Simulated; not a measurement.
## Magnetic state of CoSn from several starts

Wanted: the moments of CoSn and the energy of each order that was tried.

Main program and level: unnamed code; PBE; plane-wave spin-polarised DFT, collinear, PAW, self-consistent single point; PAW set soft_1.

**1. Set-up**

The structure is hexagonal, space group P6/mmm (No. 191). The conventional cell has a = 5.246 Å, b = 5.246 Å, c = 4.188 Å, α = 90.00°, β = 90.00°, γ = 120.00°. Nearest to Co lie 6 Sn at 2.58 to 2.62 Å and 4 Co at 2.62 Å. Sn has 6 Co at 2.58 Å nearest. Sn has 6 Co at 2.62 Å nearest. Farther neighbours are not listed.

**2. Start 1: ferro +++**

The first start has every moment pointing the same way.

input.yaml

```yaml
crystal:
  lattice:
    - [5.2460399276, 0.0, 0.0]
    - [-2.6230199638, 4.5432038466, 0.0]
    - [0.0, 0.0, 4.1875903]
  atoms:
    - { symbol: Co, position: [0.0, 0.5, 0.0], spin: 2.0 }
    - { symbol: Co, position: [0.5, 0.5, 0.0], spin: 2.0 }
    - { symbol: Co, position: [0.5, 0.0, 0.0], spin: 2.0 }
    - { symbol: Sn, position: [0.66666667, 0.33333333, 0.5] }
    - { symbol: Sn, position: [0.33333333, 0.66666667, 0.5] }
    - { symbol: Sn, position: [0.0, 0.0, 0.0] }
magnetization:
  spin_polarized: true
kpoints:
  mp_grid: { grid: [8, 8, 8] }
hamiltonian:
  xc: pbe
  pseudopotentials: { kind: paw, paw: { folder: soft_1 } }
scf:
  occupations: { method: fermi_dirac, width: 0.05 }
  lower_state_search: "off"
checkpoint:
  write: ground.run
  compress: false
  write_wavefunctions: false
  write_every: 100000
```

Launch:

```sh
$ dft run input.yaml --threads 8 --pin off --max-ram 15360MiB --backend cpu --events-out ev --progress --plain --runs-dir out
```

Numbers of over 12 decimals in the logs are rounded to 6 here.

The program printed:

```text
Engine: dft, aarch64-unknown-linux-gnu
Pseudopotentials: kind: paw
Pseudopotential: Co, paw, valence charge 17, recommended cutoff 420 eV (normal), soft_1/Co.paw
Pseudopotential: Sn, paw, valence charge 14, recommended cutoff 420 eV (normal), soft_1/Sn.paw
Functional definition: PBE
  parameter kappa = 0.804
  parameter beta = 0.066725
  exchange = pbe_x(kappa = kappa, mu = beta*pi^2/3)
  correlation = pbe_c(beta = beta)
Crystal: 6 atoms, lattice volume = 99.806 Å³
Basis set: ecut = 420 eV, 1939 PW (Γ)
Bands: 60, of which v1, the nominal top of the filled ones, is band 47 counted from 1 (46 counted from 0)
Symmetry: 24 space group operations
Space group: P6/mmm (ITA 191), of the structure as read, at distance tolerance 4.6e-5 Å
Magnetic group: BNS 191.233 (UNI 1463), of the structure as read, at distance tolerance 4.6e-5 Å
k-points: 50 of 512
Non-local potential: Co, projectors of the file, l = 0: 3, l = 1: 2, l = 2: 3, l = 3: 1
Non-local potential: Sn, projectors of the file, l = 0: 2, l = 1: 2, l = 2: 2, l = 3: 1
PAW form: soft (Blöchl's): semilocal exchange-correlation on the pseudo side does not see the compensation charge
PAW one-centre angular grid: Co, 590 points (default); XC on 64 Gauss nodes
PAW one-centre angular grid: Sn, 590 points (default); XC on 64 Gauss nodes
Initial density: superposition of atomic densities (chi_scale 0.1, normalization cell)
Starting moments: Σ|m| = 6 μB on 3 of 6 sites
Initial wavefunctions: pseudopotential atomic-orbital guess
Functional: x = pbe(κ = 0.804, μ = 0.219515), c = pbe(β = 0.066725)
SCF iter   1: F=—  HF=-33456.324377 eV  |F-HF|=—  |Δ(HF+E_count)|=         —  Δρ=1.96e-1 (↑2.78e-2 ↓1.96e-1)  dr2=4.50e1  dr2_m=8.76e0  M=1.508 μB ∫|m|=2.069 μB  β_m=0.30  ethr=3.10e-3  ⟨swp⟩=6.8  Hψ=23070  notcnv=0  defer=44
preconditioner: auto → Kerker (q_TF=auto, 2.696 Å⁻¹)  [metal: Δε(μ)=0.004 eV  Ē_g=15.667 eV  σ=0.050 eV  W_gap=0.02  n_scr=26 (ndim 8)  ℏωp=30.9 eV  f_vac=0.000  D(μ)=3.03/eV (n_scr^D=20)]
spin=Collinear: Kerker preconditioning applied to the charge; magnetization (m = ρ↑ − ρ↓) channel mixes plain (no charge-response kernel on spin).
SCF iter   2: F=—  HF=-33453.428406 eV  |F-HF|=—  |Δ(HF+E_count)|=    2.90e0  Δρ=7.32e-2 (↑7.32e-2 ↓4.19e-2)  dr2=4.33e0  dr2_m=2.51e0  M=2.069 μB ∫|m|=2.729 μB  β_m=0.30  ethr=3.10e-3  ⟨swp⟩=3.0  Hψ=12875  notcnv=0  defer=510
SCF iter   3: F=—  HF=-33452.712818 eV  |F-HF|=—  |Δ(HF+E_count)|=   7.16e-1  Δρ=6.67e-2 (↑3.67e-2 ↓6.67e-2)  dr2=5.63e0  dr2_m=2.19e0  M=1.628 μB ∫|m|=2.277 μB  β_m=0.30  ethr=3.10e-3  ⟨swp⟩=2.4  Hψ=9290  notcnv=0  defer=465
SCF iter   4: F=—  HF=-33451.654826 eV  |F-HF|=—  |Δ(HF+E_count)|=    1.06e0  Δρ=5.26e-2 (↑5.26e-2 ↓1.50e-2)  dr2=3.89e0  dr2_m=3.95e-1  M=2.229 μB ∫|m|=2.758 μB  β_m=0.30  ethr=3.10e-3  ⟨swp⟩=4.0  Hψ=11807  notcnv=0  defer=468
SCF iter   5: F=—  HF=-33451.517637 eV  |F-HF|=—  |Δ(HF+E_count)|=   1.37e-1  Δρ=3.58e-2 (↑3.58e-2 ↓2.11e-2)  dr2=2.70e-1  dr2_m=7.22e-1  M=1.686 μB ∫|m|=2.289 μB  β_m=0.30  ethr=3.10e-3  ⟨swp⟩=2.2  Hψ=7748  notcnv=0  defer=425
SCF iter   6: F=—  HF=-33451.572577 eV  |F-HF|=—  |Δ(HF+E_count)|=   5.49e-2  Δρ=3.19e-2 (↑3.19e-2 ↓1.87e-2)  dr2=2.60e-1  dr2_m=5.74e-1  M=1.523 μB ∫|m|=2.096 μB  β_m=0.30  ethr=2.91e-4  ⟨swp⟩=2.4  Hψ=8641  notcnv=0  defer=425
SCF iter   7: F=—  HF=-33451.566418 eV  |F-HF|=—  |Δ(HF+E_count)|=   6.16e-3  Δρ=3.69e-2 (↑2.08e-2 ↓3.69e-2)  dr2=2.40e-1  dr2_m=7.56e-1  M=1.102 μB ∫|m|=1.718 μB  β_m=0.30  ethr=2.80e-4  ⟨swp⟩=2.1  Hψ=8124  notcnv=0  defer=425
SCF iter   8: F=—  HF=-33451.630156 eV  |F-HF|=—  |Δ(HF+E_count)|=   6.37e-2  Δρ=3.53e-2 (↑2.10e-2 ↓3.53e-2)  dr2=1.64e-1  dr2_m=7.21e-1  M=0.838 μB ∫|m|=1.441 μB  β_m=0.30  ethr=2.58e-4  ⟨swp⟩=2.0  Hψ=7616  notcnv=0  defer=445
SCF iter   9: F=—  HF=-33451.697071 eV  |F-HF|=—  |Δ(HF+E_count)|=   6.69e-2  Δρ=3.24e-2 (↑2.15e-2 ↓3.24e-2)  dr2=1.16e-1  dr2_m=6.62e-1  M=0.606 μB ∫|m|=1.188 μB  β_m=0.30  ethr=1.76e-4  ⟨swp⟩=2.0  Hψ=6240  notcnv=0  defer=445
SCF iter  10: F=—  HF=-33451.727603 eV  |F-HF|=—  |Δ(HF+E_count)|=   3.05e-2  Δρ=2.57e-2 (↑2.57e-2 ↓1.95e-2)  dr2=3.36e-2  dr2_m=4.66e-1  M=0.525 μB ∫|m|=1.034 μB  β_m=0.30  ethr=1.25e-4  ⟨swp⟩=2.0  Hψ=7841  notcnv=0  defer=445
[...]
spin-set hold released at iteration 10 (site moments contracting): the magnetisation degrees of freedom join the quasi-Newton model from the next iteration; the mixer history was flushed
[...]
SCF iter  15: F=—  HF=-33451.846046 eV  |F-HF|=—  |Δ(HF+E_count)|=   1.88e-4  Δρ=7.61e-4 (↑1.41e-4 ↓7.61e-4)  dr2=6.97e-4  dr2_m=9.61e-5  M=0.010 μB ∫|m|=0.020 μB  β_m=0.74  ethr=1.03e-6  ⟨swp⟩=2.0  Hψ=7425  notcnv=0  defer=439
SCF iter  16: F=—  HF=-33451.846001 eV  |F-HF|=—  |Δ(HF+E_count)|=   4.45e-5  Δρ=1.83e-4 (↑1.83e-4 ↓6.52e-5)  dr2=3.47e-5  dr2_m=4.95e-6  M=0.003 μB ∫|m|=0.005 μB  β_m=0.87  ethr=7.50e-7  ⟨swp⟩=1.6  Hψ=6261  notcnv=0  defer=439
SCF iter  17: F=—  HF=-33451.846004 eV  |F-HF|=—  |Δ(HF+E_count)|=   3.17e-6  Δρ=4.39e-5 (↑1.61e-5 ↓4.39e-5)  dr2=2.27e-6  dr2_m=5.65e-7  M=-0.001 μB ∫|m|=0.001 μB  β_m=0.87  ethr=3.73e-8  ⟨swp⟩=1.6  Hψ=6232  notcnv=0  defer=439
SCF iter  18: F=—  HF=-33451.846005 eV  |F-HF|=—  |Δ(HF+E_count)|=   3.15e-7  Δρ=4.55e-5 (↑4.55e-5 ↓1.93e-5)  dr2=3.91e-6  dr2_m=1.89e-7  M=-0.000 μB ∫|m|=0.001 μB  β_m=0.87  ethr=2.44e-9  ⟨swp⟩=2.0  Hψ=8663  notcnv=0  defer=439
SCF iter  19: F=—  HF=-33451.846005 eV  |F-HF|=—  |Δ(HF+E_count)|=   1.55e-7  Δρ=9.01e-6 (↑7.19e-6 ↓9.01e-6)  dr2=2.71e-7  dr2_m=2.70e-9  M=-0.000 μB ∫|m|=0.000 μB  β_m=0.85  ethr=2.44e-9  ⟨swp⟩=1.6  Hψ=6254  notcnv=0  defer=439
iter 20 did not close the SCF: its close was put off for a magnetic moment that had not settled (scf_convergence_deferred on its scf_iter line)
SCF iter  20: F=-33451.846005 eV  HF=-33451.846005 eV  |F-HF|=8.59e-10  |Δ(HF+E_count)|=   1.64e-8  Δρ=2.15e-6 (↑2.15e-6 ↓1.08e-6)  dr2=6.26e-9  dr2_m=1.07e-9  M=0.000 μB ∫|m|=0.000 μB  β_m=0.90  ethr=1.08e-10  ⟨swp⟩=2.3  Hψ=11342  notcnv=0
iter 21 did not close the SCF: its close was put off for a magnetic moment that had not settled (scf_convergence_deferred on its scf_iter line)
SCF iter  21: F=-33451.846005 eV  HF=-33451.846005 eV  |F-HF|=2.01e-9  |Δ(HF+E_count)|=   2.62e-9  Δρ=1.23e-6 (↑1.01e-6 ↓1.23e-6)  dr2=3.63e-9  dr2_m=1.39e-10  M=-0.000 μB ∫|m|=0.000 μB  β_m=0.95  ethr=6.73e-12  ⟨swp⟩=1.4  Hψ=14501  notcnv=0
SCF iter  22: F=-33451.846005 eV  HF=-33451.846005 eV  |F-HF|=6.55e-11  |Δ(HF+E_count)|=  4.95e-10  Δρ=2.85e-7 (↑2.85e-7 ↓2.05e-7)  dr2=1.45e-10  dr2_m=1.73e-11  M=-0.000 μB ∫|m|=0.000 μB  ethr=3.90e-12  ⟨swp⟩=1.0  Hψ=13818  notcnv=0
WARN: the starting moments were not kept: the SCF closed with an absolute magnetisation of 1.2e-5 μB, where they sum to 6 μB in size (3 sites). That is at most 0.1 of that sum. Measured as dr2_m measures the in/out step, that magnetisation stands 1.4e-11 eV from none, at or under the dr2_threshold of 1.0e-7 eV: it is no larger than a step whose dr2_m would equal this threshold. The system may hold no moment; this SCF [...]
SCF 1 converged in 22 iterations: F = -33451.846005 eV  dr2 = 1.45e-10
  greatest PAW one-centre occupation: 1.001 electrons in one spin orbital (limit 2), on the Co atom at site 2 (counted from 0), in its partial waves of l = 1
SCF converged after 22 iterations
Magnetization: -0.0000 μB (46.5000 up, 46.5000 down)
Absolute magnetization: 0.0000 μB (∫|ρ↑−ρ↓|, with the PAW one-centre terms)
Spin contamination: 0.0000 ħ² per cell (⟨S²⟩ above its minimum at these occupations)
Per-site moments (μB) at R_I (Å): [(-7.158295603306053e-7, 1.065927), (-7.158295603730698e-7, 1.065927), (-7.158295607721567e-7, 1.065927), (-1.2305533683175484e-7, 1.065927), (-1.2305533687515382e-7, 1.065927), (8.397558906111086e-7, 1.081996)]
Free energy (F): -33451.846005 eV
Harris-Foulkes:  -33451.846005 eV  (|F-HF|=6.55e-11)
Internal energy: -33451.820462 eV  (E = F + TS)
E sigma→0 (E₀):  -33451.833233 eV
Entropy (-TS):   -0.025543 eV (-4.257 meV/atom)
Fermi energy:    15.207916 eV
--- Per-component energies (eV) ---
  E_band       = -942.266256
  E_kinetic    = 1397.516281
  E_local      = -13223.344199  (includes V_loc(G=0)·N_el)
  E_nonlocal   = 1755.859301
  E_hartree    = 6201.461087
  E_xc         = -656.634042
  E_vxc        = -600.600956  (∫ρ·V_xc dr)
  E_paw        = -17845.243445  (= ΣΔE_a)
  E_vpaw       = -2674.620640  (= ΣTr[D̂ρ^β])
  E_aug_tail   = 0.000801  (compensation charges beyond the density's cutoff)
  E_ewald      = -11081.436245
  E_smearing   = -0.025543  (= −TS)
  E_closure    = -0.000000  (closes the sum)
  Σ components = -33451.846005   (vs F -33451.846005, Δ=0.00e0)
```

The job ended after 10 s (8 threads of Arm Neoverse V2, shared host; peak memory 0.77 GiB; 70 s of CPU time).

In the SCF lines HF is the Harris–Foulkes energy and dr2 the Hartree energy of the density residual, in eV; the loop may stop once dr2 is under the threshold and the program's other checks hold. Hψ counts applications of the Hamiltonian.

The site moment vanishes on all atoms.

The run ends non-magnetic by the rule used here (no moment over 0.15 μB; the largest is 0.000).

**3. Start 2: antiferro q=(0,1/2,1/2) +−−++−**

Wavevectors q are in fractions of the reciprocal vectors of the first cell as typed.

Opposed moments come next; the k mesh has the same density, so that energies compare.

This order needs a doubled cell of 12 atoms.

input.yaml, the sections that differ from step 2:

```yaml
crystal:
  lattice:
    - [5.2460399276, 0.0, 0.0]
    - [-5.2460399276, 9.0864076932, 0.0]
    - [-2.6230199638, 4.5432038466, 4.1875903]
  atoms:
    - { symbol: Co, position: [0.0, 0.25, 0.0], spin: 2.0 }
    - { symbol: Co, position: [0.0, 0.75, 0.0], spin: -2.0 }
    - { symbol: Co, position: [0.5, 0.25, 0.0], spin: -2.0 }
    - { symbol: Co, position: [0.5, 0.75, 0.0], spin: 2.0 }
    - { symbol: Co, position: [0.5, 0.0, 0.0], spin: 2.0 }
    - { symbol: Co, position: [0.5, 0.5, 0.0], spin: -2.0 }
    - { symbol: Sn, position: [0.66666667, 0.916666665, 0.5] }
    - { symbol: Sn, position: [0.66666667, 0.416666665, 0.5] }
    - { symbol: Sn, position: [0.33333333, 0.083333335, 0.5] }
    - { symbol: Sn, position: [0.33333333, 0.583333335, 0.5] }
    - { symbol: Sn, position: [0.0, 0.0, 0.0] }
    - { symbol: Sn, position: [0.0, 0.5, 0.0] }
kpoints:
  mp_grid: { grid: [8, 4, 8] }
# magnetization, hamiltonian, scf, checkpoint: as in step 2
```

The program printed:

```text
[...]
Crystal: 12 atoms, lattice volume = 199.613 Å³
Basis set: ecut = 420 eV, 3919 PW (Γ)
Bands: 119, of which v1, the nominal top of the filled ones, is band 93 counted from 1 (92 counted from 0)
Symmetry: 4 space group operations
[...]
k-points: 55 of 256 (time reversal used)
[...]
Starting moments: Σ|m| = 12 μB on 6 of 12 sites
Starting magnetic order: antiferromagnet; a translation exchanges its spin sublattices: spin-degenerate at every k-point
[...]
SCF iter   1: F=—  HF=-66912.732302 eV  |F-HF|=—  |Δ(HF+E_count)|=         —  Δρ=1.37e-1 (↑1.37e-1 ↓1.37e-1)  dr2=8.69e1  dr2_m=1.69e1  M=0.000 μB ∫|m|=4.188 μB  β_m=0.30  ethr=3.10e-3  ⟨swp⟩=5.3  Hψ=23905  notcnv=0  defer=165
[...]
SCF iter  27: F=-66903.692017 eV  HF=-66903.692017 eV  |F-HF|=1.37e-8  |Δ(HF+E_count)|=   3.78e-9  Δρ=1.42e-6 (↑1.42e-6 ↓1.42e-6)  dr2=1.46e-8  dr2_m=2.99e-11  M=0.000 μB ∫|m|=0.000 μB  ethr=2.56e-11  ⟨swp⟩=1.0  Hψ=13726  notcnv=0
[...]
SCF 1 converged in 27 iterations: F = -66903.692017 eV  dr2 = 1.46e-8
[...]
SCF converged after 27 iterations
Magnetization: 0.0000 μB (93.0000 up, 93.0000 down)
Absolute magnetization: 0.0000 μB (∫|ρ↑−ρ↓|, with the PAW one-centre terms)
[...]
Per-site moments (μB) at R_I (Å): [(5.950994129142077e-6, 1.065927), (-5.9509941291420776e-6, 1.065927), (-5.950994129093842e-6, 1.065927), (5.950994129093842e-6, 1.065927), (-5.336386314996237e-7, 1.065927), (5.336386314996243e-7, 1.065927), (-1.4413430666177598e-16, 1.065927), (1.44134295408814e-16, 1.065927), (2.2319995002725452e-17, 1.065927), (-2.2320223124941422e-17, 1.065927), (-3.011668946403724e-8, 1.081996), (3.0116689464036824e-8, 1.081996)]
Free energy (F): -66903.692017 eV
[...]
Internal energy: -66903.640931 eV  (E = F + TS)
E sigma→0 (E₀):  -66903.666474 eV
Entropy (-TS):   -0.051086 eV (-4.257 meV/atom)
Fermi energy:    15.207913 eV
[...]
```

Elapsed: 42 s, on 8 threads; peak memory 2.1 GiB.

The site moment vanishes on all atoms.

The run ends non-magnetic by the rule used here (no moment over 0.15 μB; the largest is 0.000).

**4. Start 3: antiferro q=(0,0,1/2) +−+−−+**

The density is converged from the given moments; the state reached depends on that start.

This order needs a doubled cell of 12 atoms.

This run holds the same structure in another cell (b 10.492 → 5.246 Å, c 6.712 → 8.375 Å, α 38.6 → 90.0°, β 113.0 → 90.0°).

input.yaml, the sections that differ from step 3:

```yaml
crystal:
  lattice:
    - [5.2460399276, 0.0, 0.0]
    - [-2.6230199638, 4.5432038466, 0.0]
    - [0.0, 0.0, 8.3751806]
  atoms:
    - { symbol: Co, position: [0.0, 0.5, 0.0], spin: 2.0 }
    - { symbol: Co, position: [0.0, 0.5, 0.5], spin: -2.0 }
    - { symbol: Co, position: [0.5, 0.5, 0.0], spin: 2.0 }
    - { symbol: Co, position: [0.5, 0.5, 0.5], spin: -2.0 }
    - { symbol: Co, position: [0.5, 0.0, 0.0], spin: -2.0 }
    - { symbol: Co, position: [0.5, 0.0, 0.5], spin: 2.0 }
    - { symbol: Sn, position: [0.66666667, 0.33333333, 0.25] }
    - { symbol: Sn, position: [0.66666667, 0.33333333, 0.75] }
    - { symbol: Sn, position: [0.33333333, 0.66666667, 0.25] }
    - { symbol: Sn, position: [0.33333333, 0.66666667, 0.75] }
    - { symbol: Sn, position: [0.0, 0.0, 0.0] }
    - { symbol: Sn, position: [0.0, 0.0, 0.5] }
kpoints:
  mp_grid: { grid: [8, 8, 4] }
# magnetization, hamiltonian, scf, checkpoint: as in step 3
```

The program printed:

```text
[...]
Crystal: 12 atoms, lattice volume = 199.613 Å³
Basis set: ecut = 420 eV, 3933 PW (Γ)
Bands: 119, of which v1, the nominal top of the filled ones, is band 93 counted from 1 (92 counted from 0)
Symmetry: 8 space group operations
[...]
k-points: 63 of 256
[...]
Starting moments: Σ|m| = 12 μB on 6 of 12 sites
[...]
Free energy (F): -66903.692009 eV
[...]
Internal energy: -66903.640923 eV  (E = F + TS)
E sigma→0 (E₀):  -66903.666466 eV
Entropy (-TS):   -0.051086 eV (-4.257 meV/atom)
Fermi energy:    15.207913 eV
[...]
[key lines of the parts left out:]
SCF converged after 28 iterations
Magnetization: 0.0000 μB (93.0000 up, 93.0000 down)
```

The job ended after 22 s (8 threads; peak memory 2.3 GiB).

The site moment vanishes on all atoms.

The run ends non-magnetic by the rule used here (no moment over 0.15 μB; the largest is 0.000).

**5. Start 4: antiferro q=(0,0,1/2) +−+−+−**

A self-consistent run from these starting moments shows which magnetic state they lead to.

The cell is doubled to 12 atoms to hold this order.

input.yaml, as its differences from that of step 4:

```diff
@@ -10,4 +10,4 @@
     - { symbol: Co, position: [0.5, 0.5, 0.5], spin: -2.0 }
-    - { symbol: Co, position: [0.5, 0.0, 0.0], spin: -2.0 }
-    - { symbol: Co, position: [0.5, 0.0, 0.5], spin: 2.0 }
+    - { symbol: Co, position: [0.5, 0.0, 0.0], spin: 2.0 }
+    - { symbol: Co, position: [0.5, 0.0, 0.5], spin: -2.0 }
     - { symbol: Sn, position: [0.66666667, 0.33333333, 0.25] }
```

The program printed:

```text
[...]
Crystal: 12 atoms, lattice volume = 199.613 Å³
Basis set: ecut = 420 eV, 3933 PW (Γ)
Bands: 119, of which v1, the nominal top of the filled ones, is band 93 counted from 1 (92 counted from 0)
[... 1 set-up line left out ...]
[...]
k-points: 30 of 256
[...]
Starting moments: Σ|m| = 12 μB on 6 of 12 sites
[...]
Free energy (F): -66903.692009 eV
[...]
Internal energy: -66903.640923 eV  (E = F + TS)
E sigma→0 (E₀):  -66903.666466 eV
Entropy (-TS):   -0.051086 eV (-4.257 meV/atom)
Fermi energy:    15.207911 eV
[...]
[key lines of the parts left out:]
SCF converged after 20 iterations
Magnetization: 0.0000 μB (93.0000 up, 93.0000 down)
```

Elapsed: 10 s, on 8 threads; peak memory 1.6 GiB; 78 s of CPU time.

The run ends non-magnetic by the rule used here (no moment over 0.15 μB; the largest is 0.000).

**6. What came out**

```json
{
  "lowest state found": "non-magnetic",
  "starts that kept a moment": "0 of 4"
}
```

None of the 4 starts keeps a moment, so these runs find no magnetism at this level; orders in larger cells may still exist. The runs' energies spread over under 0.001 meV an atom.

What this leaves open: Only free energies at a smearing of 0.05 eV are compared; with states at the Fermi level the differences shift at zero width. Only the starts of this study were tried, which is no proof of the ground state: further patterns and wavevectors are not in the ranking. The cell is a computed entry of a database, at its computed volume; whether it is the phase that this substance takes at low temperature was not checked, so the results belong to this structure alone. The program's own search for lower states was off in the run that this rests on.

[Logs and program files are shortened in this print: banners, set-up blocks, solver, clock and traceback lines can be left out without a mark of their own.]

[Logs are printed without paths, hosts, clocks, repeated set-up lines and the standing remarks that a program may print on its own settings, such as how far it seeks lower states.]

[Hosts, paths, dates, database ids (printed as entryN), source tags and the programs' standing remarks are cut or masked in the printed files.]

[Where a cell is said to come from a database of computed structures, the database is the Materials Project.]
